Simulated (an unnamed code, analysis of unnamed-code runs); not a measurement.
# V_O (F centre) (+1) in a 48-atom cell of Li2O (Fm-3m), part 2 of 2

Aim: the structure, spin and electronic states of V_O (F centre) in Li2O (Fm-3m) with charge +1. The model is a cell of 48 host atoms with 1 O taken out.

unnamed code; plane-wave PAW DFT, PBE; relaxation and single points of a defect supercell at fixed charge in a uniform background.

So far: Set-up; Geometry, PBE.

## Step 3: Single point on the relaxed structure

Level of this step: plane-wave PAW DFT, PBE; single point of a charged defect supercell on the structure relaxed with PBE (unnamed code).

This run also reports how far each state near the gap is spread, and the spin density at the nuclei.

File qp1_M1.point/input.yaml:

```yaml
crystal:
  checkpoint: "../qp1_M1.relax_smeared.run"
  host: checkpoint
total_charge: 1
basis:
  ecutwfc: 420
  xc_grid: 2
hamiltonian:
  xc: pbe
kpoints:
  mp_grid: { grid: [1, 1, 1] }
magnetization:
  spin_polarized: true
  initial_magnetization: 1
  spin_locking: { lock_magnetization: hard }
scf:
  occupations: { method: fermi_dirac, width: 0.01 }
  max_iter: 60
output:
  forces: true
  eigenvalues: true
  charged_corrections:
    epsilon: 2.92
    static_epsilon: 7.83
    defect_position: [0.5, 0.25, 0.25]
  eigenstates: { localisation: true }
  populations: true
  efg: {}
  band_densities: [{ bands: [v1, v1] }, { bands: [c1, c1] }]
  write_density: true
  write_potential: true
  volumetric_format: npy
checkpoint:
  read: "../qp1_M1.relax_smeared.run"
  write: "../qp1_M1.point.run"
  compress: false
  write_wavefunctions: false
  write_every: 100000
```

On the command line:

```console
$ dft run input.yaml --threads 4 --pin off --max-ram 7536MiB --backend cpu --events-out ev --progress --plain --runs-dir out
```

Numbers of over 12 decimals in the logs are rounded to 6 here.

What it wrote:

```text
[...]
crystal.checkpoint: the structure is that of <dir>, a `relax` run, at its step 4: its result, under pbe at a charge of 1 e; 47 atoms read, 0 with a starting moment; crystal.structure_sha256 for this input is
[...]
Crystal: 47 atoms, lattice volume = 395.915 Å³
Basis set: ecut = 420 eV, 7803 PW (Γ), exchange–correlation on 108×108×108 points (8 copies of the dense FFT grid, shifted against one another)
Bands: 140, of which v1, the nominal top of the filled ones, is band 93 counted from 1 (92 counted from 0)
Symmetry: 1 space group operations
[...]
k-points: 1
[...]
Starting moments: Σ|m| = 1 μB on 47 of 47 sites; this step starts from the density that it was given
[...]
SCF iter   1: F=—  HF=-15111.478542 eV  |F-HF|=—  |Δ(HF+E_count)|=         —  Δρ=1.52e-7 (↑1.26e-7 ↓1.52e-7)  dr2=2.56e-10  dr2_m=4.89e-12  M=1.000 μB ∫|m|=1.025 μB  β_m=0.30  ethr=1.00e-12  ⟨swp⟩=4.5  Hψ=660  notcnv=0
[...]
SCF iter   2: F=-15111.478542 eV  HF=-15111.478542 eV  |F-HF|=3.09e-11  |Δ(HF+E_count)|=  3.64e-12  Δρ=7.70e-8 (↑6.19e-8 ↓7.70e-8)  dr2=7.77e-11  dr2_m=2.93e-12  M=1.000 μB ∫|m|=1.025 μB  ethr=1.00e-12  ⟨swp⟩=4.0  Hψ=779  notcnv=0
SCF 1 converged in 2 iterations: F = -15111.478542 eV  dr2 = 7.77e-11
[...]
SCF converged after 2 iterations
Magnetization: 1.0000 μB (93.0000 up, 92.0000 down)
Absolute magnetization: 1.0264 μB (∫|ρ↑−ρ↓|, with the PAW one-centre terms)
[...]
Per-site moments (μB) at R_I (Å): [(0.000542178, 0.817618), (0.000540409, 0.817608), (0.000538423, 0.816849), [... 44 left out ...]
Free energy (F): -15111.478542 eV
[...]
Internal energy: -15111.478542 eV  (E = F + TS)
E sigma→0 (E₀):  -15111.478542 eV
Fermi energy:    5.057852 (↑ 6.046922, ↓ 4.236448) eV
[...]
--- Forces (eV/Å), atoms counted from 1 ---
  atom   1  Li     0.00154388     0.00332360     0.00088755
  atom   2  Li    -0.00107961    -0.00184775     0.00009760
  [... 2 atoms left out ...]
  atom   5  Li     0.00716398     0.00457792     0.00878957
  [... 4 atoms left out ...]
  atom  10  Li    -0.00349057    -0.00773738     0.00654597
  atom  11  Li    -0.00529042     0.00331036    -0.00786102
  [... 2 atoms left out ...]
  atom  14  Li     0.00414154    -0.00431927    -0.00692659
  [... 7 atoms left out ...]
  atom  22  Li    -0.00442808     0.00350768     0.00641144
  [... 2 atoms left out ...]
  atom  25  Li     0.00459011    -0.00284184     0.00674530
  atom  26  Li     0.00611715     0.00376970    -0.00312419
  [... 4 atoms left out ...]
  atom  31  Li    -0.00359717    -0.00742838    -0.00152900
  [... 3 atoms left out ...]
  atom  35  O      0.00036987     0.00866613     0.00676446
  [... 8 atoms left out ...]
  atom  44  O     -0.00772199     0.00677047     0.00221928
  [... 3 atoms left out ...]
  max |Σ_I F_I| component: 1.62e-6 eV/Å
--- PAW observables at the nuclei: V_zz in 10²¹ V/m², potentials from the cell's mean, atoms counted from 1 ---
  [... 8 lines on atoms farther from the defect left out ...]
  atom   5  Li V_zz =    +0.324728   η = 0.0054   by run symmetry: allowed
            electrostatic potential = -166.762560 V   contact ρ = 94.723541 e/Å³   contact ρ_s (e/Å³): all electrons +0.082807, valence +0.078657
  [... 8 lines on atoms farther from the defect left out ...]
  atom  10  Li V_zz =    +0.324282   η = 0.0084   by run symmetry: allowed
[...]
atom  11  Li V_zz =    +0.323584   η = 0.0060   by run symmetry: allowed
[...]
atom  14  Li V_zz =    +0.323486   η = 0.0017   by run symmetry: allowed
[...]
atom  22  Li V_zz =    +0.322019   η = 0.0034   by run symmetry: allowed
[...]
atom  25  Li V_zz =    +0.322363   η = 0.0037   by run symmetry: allowed
[...]
atom  26  Li V_zz =    +0.322220   η = 0.0094   by run symmetry: allowed
[...]
atom  31  Li V_zz =    +0.322406   η = 0.0096   by run symmetry: allowed
[...]
atom  35  O  V_zz =    +0.342410   η = 0.6537   by run symmetry: allowed
[...]
atom  44  O  V_zz =    +0.334243   η = 0.6438   by run symmetry: allowed
[...]
--- Charged-cell corrections in eV (Makov–Payne, q = +1.000 e, ε = 2.920 of the electrons, 7.830 with the ions) ---
[...]
E_corr1          = +0.969925  (monopole, q²α_M/2εL)
  F Makov-Payne    = n/a  (the rows are of the electrons' constant alone; dft place-levels tells what screens the charge)
[...]
--- Band table (eV) ---
[...]
--- Löwdin populations: 47 sites ---
  site symbol       q [e]    m [muB]
     0     Li      2.2785     0.0014
     1     Li      2.2785     0.0014
  [... 2 atoms left out ...]
     4     Li      2.3140     0.0663
  [... 4 atoms left out ...]
     9     Li      2.3142     0.0666
    10     Li      2.3144     0.0669
  [... 2 atoms left out ...]
    13     Li      2.3145     0.0670
  [... 7 atoms left out ...]
    21     Li      2.3154     0.0681
  [... 2 atoms left out ...]
    24     Li      2.3153     0.0679
    25     Li      2.3153     0.0679
  [... 4 atoms left out ...]
    30     Li      2.3151     0.0678
  [... 3 atoms left out ...]
    34      O      7.2709     0.0085
  [... 8 atoms left out ...]
    43      O      7.2709     0.0085
  [... 3 atoms left out ...]
  spilling = 0.014657 (of n_electrons = 185.000000)
--- Band densities, each state counted as filled ---
  window                                       electrons  max residual (eV)  cut levels
  bands: [v1, v1]                    1.000000 + 1.000000             2.6e-5           0
  bands: [c1, c1]                    1.000000 + 1.000000             4.4e-6           0
```

Wall time 3.4 s (4 threads of AMD EPYC 9R45, shared host); peak memory 0.7 GiB; 12 s of CPU time.

From eigenstates.tsv, first k-point; energies on the run's zero. The participation number counts the atoms that a state is spread over, of 47; bands count from 0.

| spin | band | energy (eV) | occupation | participation | largest share on | share |
| --- | --- | --- | --- | --- | --- | --- |
| down | 86 | 2.306 | 1.00 | 10.3 | O36 | 0.21 |
| down | 87 | 2.306 | 1.00 | 9.1 | O34 | 0.21 |
| down | 88 | 2.333 | 1.00 | 16.5 | O33 | 0.07 |
| down | 89 | 2.690 | 1.00 | 17.2 | O43 | 0.09 |
| down | 90 | 2.690 | 1.00 | 17.4 | O34 | 0.10 |
| down | 91 | 2.690 | 1.00 | 17.1 | O36 | 0.09 |
| down | 92 | 5.772 | 0.00 | 14.4 | Li22 | 0.09 |
| down | 93 | 7.792 | 0.00 | 41.2 | Li5 | 0.03 |
| down | 94 | 7.915 | 0.00 | 42.5 | Li30 | 0.03 |
| down | 95 | 7.915 | 0.00 | 42.5 | Li1 | 0.03 |
| down | 96 | 9.219 | 0.00 | 43.3 | O34 | 0.03 |
| up | 87 | 2.303 | 1.00 | 9.0 | O34 | 0.21 |
| up | 88 | 2.331 | 1.00 | 16.5 | O33 | 0.07 |
| up | 89 | 2.685 | 1.00 | 17.1 | O43 | 0.09 |
| up | 90 | 2.685 | 1.00 | 17.2 | O34 | 0.10 |
| up | 91 | 2.685 | 1.00 | 16.9 | O36 | 0.09 |
| up | 92 | 4.343 | 1.00 | 12.8 | Li22 | 0.10 |
| up | 93 | 7.750 | 0.00 | 41.2 | Li5 | 0.03 |
| up | 94 | 7.829 | 0.00 | 42.6 | Li30 | 0.03 |
| up | 95 | 7.829 | 0.00 | 42.6 | Li19 | 0.03 |
| up | 96 | 8.651 | 0.00 | 13.4 | Li31 | 0.16 |
| up | 97 | 8.654 | 0.00 | 14.1 | Li10 | 0.14 |

Under PBE at the zone centre alone, the highest filled state is spin up, spread over 13 of 47 atoms, and the lowest empty one, 1.43 eV above it, is spin down, spread over 14 of 47 atoms.

Valence electrons by atom (Löwdin), nearest atoms first, with the excess over far atoms of the same element, which can also hold differences between inequivalent host sites (the log counts sites from 0):

| atom | distance from the centre (Å) | electrons | excess |
| --- | --- | --- | --- |
| Li14 | 2.17 | 2.315 | 0.036 |
| Li31 | 2.18 | 2.315 | 0.037 |
| Li25 | 2.18 | 2.315 | 0.037 |
| Li26 | 2.18 | 2.315 | 0.037 |
| Li10 | 2.18 | 2.314 | 0.036 |
| Li11 | 2.19 | 2.314 | 0.036 |
| Li22 | 2.19 | 2.315 | 0.037 |
| Li5 | 2.19 | 2.314 | 0.036 |

The atoms' spheres hold 0.16 of the 1 μB, none over 0.02 μB.

Isotropic hyperfine couplings from the contact spin densities (Fermi contact term with core polarisation, no dipolar part), the largest:

| atom | isotope | distance from the centre (Å) | contact spin density (e/Å³) | A (MHz) |
| --- | --- | --- | --- | --- |
| Li22 | 7Li | 2.19 | 0.0843 | 21.7 |
| Li26 | 7Li | 2.18 | 0.0843 | 21.7 |
| Li31 | 7Li | 2.18 | 0.0842 | 21.7 |
| Li25 | 7Li | 2.18 | 0.0841 | 21.6 |
| Li14 | 7Li | 2.17 | 0.0837 | 21.5 |
| Li11 | 7Li | 2.19 | 0.0837 | 21.5 |
| Li10 | 7Li | 2.18 | 0.0831 | 21.4 |
| Li5 | 7Li | 2.19 | 0.0828 | 21.3 |
| O34 | 17O | 4.62 | 0.121 | -10.9 |
| O43 | 17O | 4.62 | 0.121 | -10.9 |

Spin density in the ac plane at fractional y = 0.250, through the centre, with atoms of Li and O within 0.45 Å of it.

Values in e/Å³, 12 rows by 16 columns, each cell a mean:
```
0.000 0.000 0.000 0.001 0.002 0.002 0.001 0.004 0.006 0.001 0.001 0.001 0.002 0.002 0.001 0.000
0.000 0.000 0.000 0.000 0.000 0.000 0.000 0.002 0.001 0.001 0.000 0.000 0.001 0.001 0.001 0.000
0.002 0.000 0.000 0.000 0.000 0.000 0.000 0.001 0.001 0.000 0.000 0.000 0.000 0.000 0.000 0.000
0.000 0.000 0.000 0.000 0.000 0.000 0.000 0.001 0.001 0.001 0.000 0.000 0.000 0.000 0.000 0.001
0.000 0.001 0.001 0.001 0.000 0.000 0.001 0.002 0.003 0.001 0.000 0.000 0.000 0.000 0.000 0.000
0.000 0.001 0.001 0.002 0.004 0.002 0.000 0.004 0.006 0.003 0.004 0.004 0.002 0.001 0.000 0.000
0.000 0.000 0.000 0.002 0.007 0.001 0.005 0.013 0.021 0.023 0.019 0.011 0.004 0.001 0.000 0.000
0.000 0.000 0.001 0.001 0.001 0.009 0.026 0.042 0.050 0.047 0.035 0.018 0.005 0.000 0.000 0.000
0.000 0.001 0.002 0.006 0.006 0.025 0.047 0.061 0.065 0.057 0.040 0.018 0.005 0.004 0.001 0.001
0.000 0.001 0.002 0.003 0.012 0.033 0.051 0.062 0.061 0.048 0.029 0.008 0.003 0.002 0.001 0.000
0.000 0.000 0.000 0.003 0.012 0.026 0.038 0.043 0.038 0.024 0.010 0.001 0.001 0.001 0.000 0.000
0.000 0.000 0.000 0.002 0.007 0.012 0.016 0.015 0.010 0.003 0.001 0.008 0.005 0.000 0.000 0.000
```
Columns run along a (8.0 Å), rows up along c (8.0 Å). Atoms in or near the plane, at fractional coordinates: Li at (0.00, 0.00), Li at (0.25, 0.75), Li at (0.50, 0.52), Li at (0.77, 0.25), Li at (0.00, 0.50), Li at (0.23, 0.25), Li at (0.50, 0.98), Li at (0.75, 0.75), O at (0.00, 0.75), O at (0.25, 0.50), O at (0.75, 0.00).

Electrostatic potential energy in the ac plane at fractional y = 0.250, through the centre, with atoms of Li and O within 0.45 Å of it. With pseudopotentials it is smooth inside the atoms' cores, unlike the true potential.

Values in eV, 12 rows by 16 columns, each cell a mean:
```
-13   2   6   7   7   6   0 -20 -21   0   1 -23 -19   2   0 -16
  0   5   7   4   1   3   3   1   3   6   7   4   1   2   4   4
-32 -11   3 -15 -23  -5   5   6   6   6   3 -14 -24  -7   3 -21
-19   2   0 -16 -13   2   6   6   6   5   1 -14 -13   2   1 -23
  1   3   4   4   1   5   6   1  -5   0   4   4   5   7   7   4
-25  -7   3 -21 -32 -11   2 -20 -27  -6   5   7   7   7   3 -14
-12   2   1 -23 -20   2   2  -9  -7   3   6   7   7   6   1 -14
  5   7   6   3   1   4   5   5   6   7   6   5   1   1   4   4
  6   6  -2 -21 -20  -1   6   7   7   7   5  -7 -24 -14   3   6
  6   5  -5 -18  -8   4   7   7   7   6   3 -10 -17  -3   5   6
  1   2   4   4   5   6   6   5   4   4   5   4  -1   4   7   4
-23  -6   5   7   7   6   4  -9 -18  -4   3 -22 -32 -10   3 -13
```
Columns run along a (8.0 Å; values clipped at the 3rd and 97th percentile), rows up along c (8.0 Å). Atoms in or near the plane, at fractional coordinates: Li at (0.00, 0.00), Li at (0.25, 0.75), Li at (0.50, 0.52), Li at (0.77, 0.25), Li at (0.00, 0.50), Li at (0.23, 0.25), Li at (0.50, 0.98), Li at (0.75, 0.75), O at (0.00, 0.75), O at (0.25, 0.50), O at (0.75, 0.00).

Valence density in the ac plane at fractional y = 0.250, through the centre, with atoms of Li and O within 0.45 Å of it. It is the smooth field of the valence electrons, not physical close to the nuclei.

Ten even steps from '_' (0.0 e/Å³) to '@' (7.0 e/Å³), each cell a mean:
```
++__________________##%%::__..++##==..____++
____________________::..______::::..________
____________________________________________
::::______________________________________..
%%==..__..++==__________________++++____..++
@@==..__--@@++________________::@@++____::%%
==..____..--__________________..::______::++
__________________________________________..
____________..______________________________
--..____..==++::____--**::________________..
@@::__..==@@%%::____**%%::________________++
++____..==##++..____::::__________________==
________::::..______________________________
____________________________________________
____________________________________________
________::**::__________________--**::______
________**@@..__________________**%%..______
________::::____________________::::________
____________________________________________
________________________________....________
::..__________________________..====::______
@@::________________::**::____==@@##::____++
```
Columns run along a (8.0 Å), rows up along c (8.0 Å). Atoms in or near the plane, at fractional coordinates: Li at (0.00, 0.00), Li at (0.25, 0.75), Li at (0.50, 0.52), Li at (0.77, 0.25), Li at (0.00, 0.50), Li at (0.23, 0.25), Li at (0.50, 0.98), Li at (0.75, 0.75), O at (0.00, 0.75), O at (0.25, 0.50), O at (0.75, 0.00).

From the caveats of place-levels on the PBE run of this state at the zone centre alone, each cut to its opening words:

- charge +1 (1 μB): its only k-point is the zone centre, where a defect's energies can be off by tenths of an eV or more
- charge +1 (1 μB): its alignment with the host at atomic sites is doubtful: the cell is too small to show whether the defect's potential has decayed: take a larger one
- charge +1 (1 μB): flagged: stability check not made

## Step 4: Results

| Property | Result |
| --- | --- |
| charge | +1 |
| total moment | 1.00 μB, locked in the input |
| energy gained in the first finished relaxation of this state as set up | 1.25 eV, from the randomly displaced start |
| largest displacement from the ideal sites | 0.18 Å |
| atoms nearest to the centre | Li 2.17, Li 2.18, Li 2.18, Li 2.18, Li 2.18, Li 2.19, Li 2.19, Li 2.19 Å |
| highest filled state at the first k-point | spin up, spread over 13 of 47 atoms |
| lowest empty state at the first k-point | 1.43 eV above it, spin down, spread over 14 of 47 atoms |
| largest contact hyperfine coupling | 22 MHz (7Li, Li22) |

At charge +1 the cell relaxes by 1.25 eV from its start (a figure that depends in part on that start) in its first finished relaxation; after the last one (PBE) atoms stand up to 0.18 Å from the ideal sites; at the first k-point the highest filled state is spread over 13 of 47 atoms and the lowest empty one lies 1.43 eV above it. place-levels (PBE) holds charge +1 at 1 μB. The energy fell by 1.251 eV from the randomly displaced start; against the sites as typed, Li5 ends farthest off, by 0.18 Å, once the mean shift is taken out. Against a neutral run at the same places, place-levels reads the difference in charge as narrow (1.04 Å where it is widest against the cell, wide from 1.13 Å); the carrier so read can be that of either run. What this leaves open: sampling at the zone centre alone can move energies of charged and open-shell states by tenths of an eV or more in cells of this size; the images are only 8.0 Å apart; PBE makes the gap too small and tends to spread out bound carriers.

[Logs are printed without paths, hosts, clocks, repeated set-up lines and the standing remarks that a program may print on its own settings, such as how far it seeks lower states.]

[Hosts, paths, dates, database ids (printed as entryN), source tags and the programs' standing remarks are cut or masked in the printed files.]

[A defect's name tells the site on which it was built; relaxed atoms can leave that site.]

[For some hosts the program warned that the k-mesh of the response run may be too coarse for force constants and the static dielectric constant; such warnings are not shown here.]
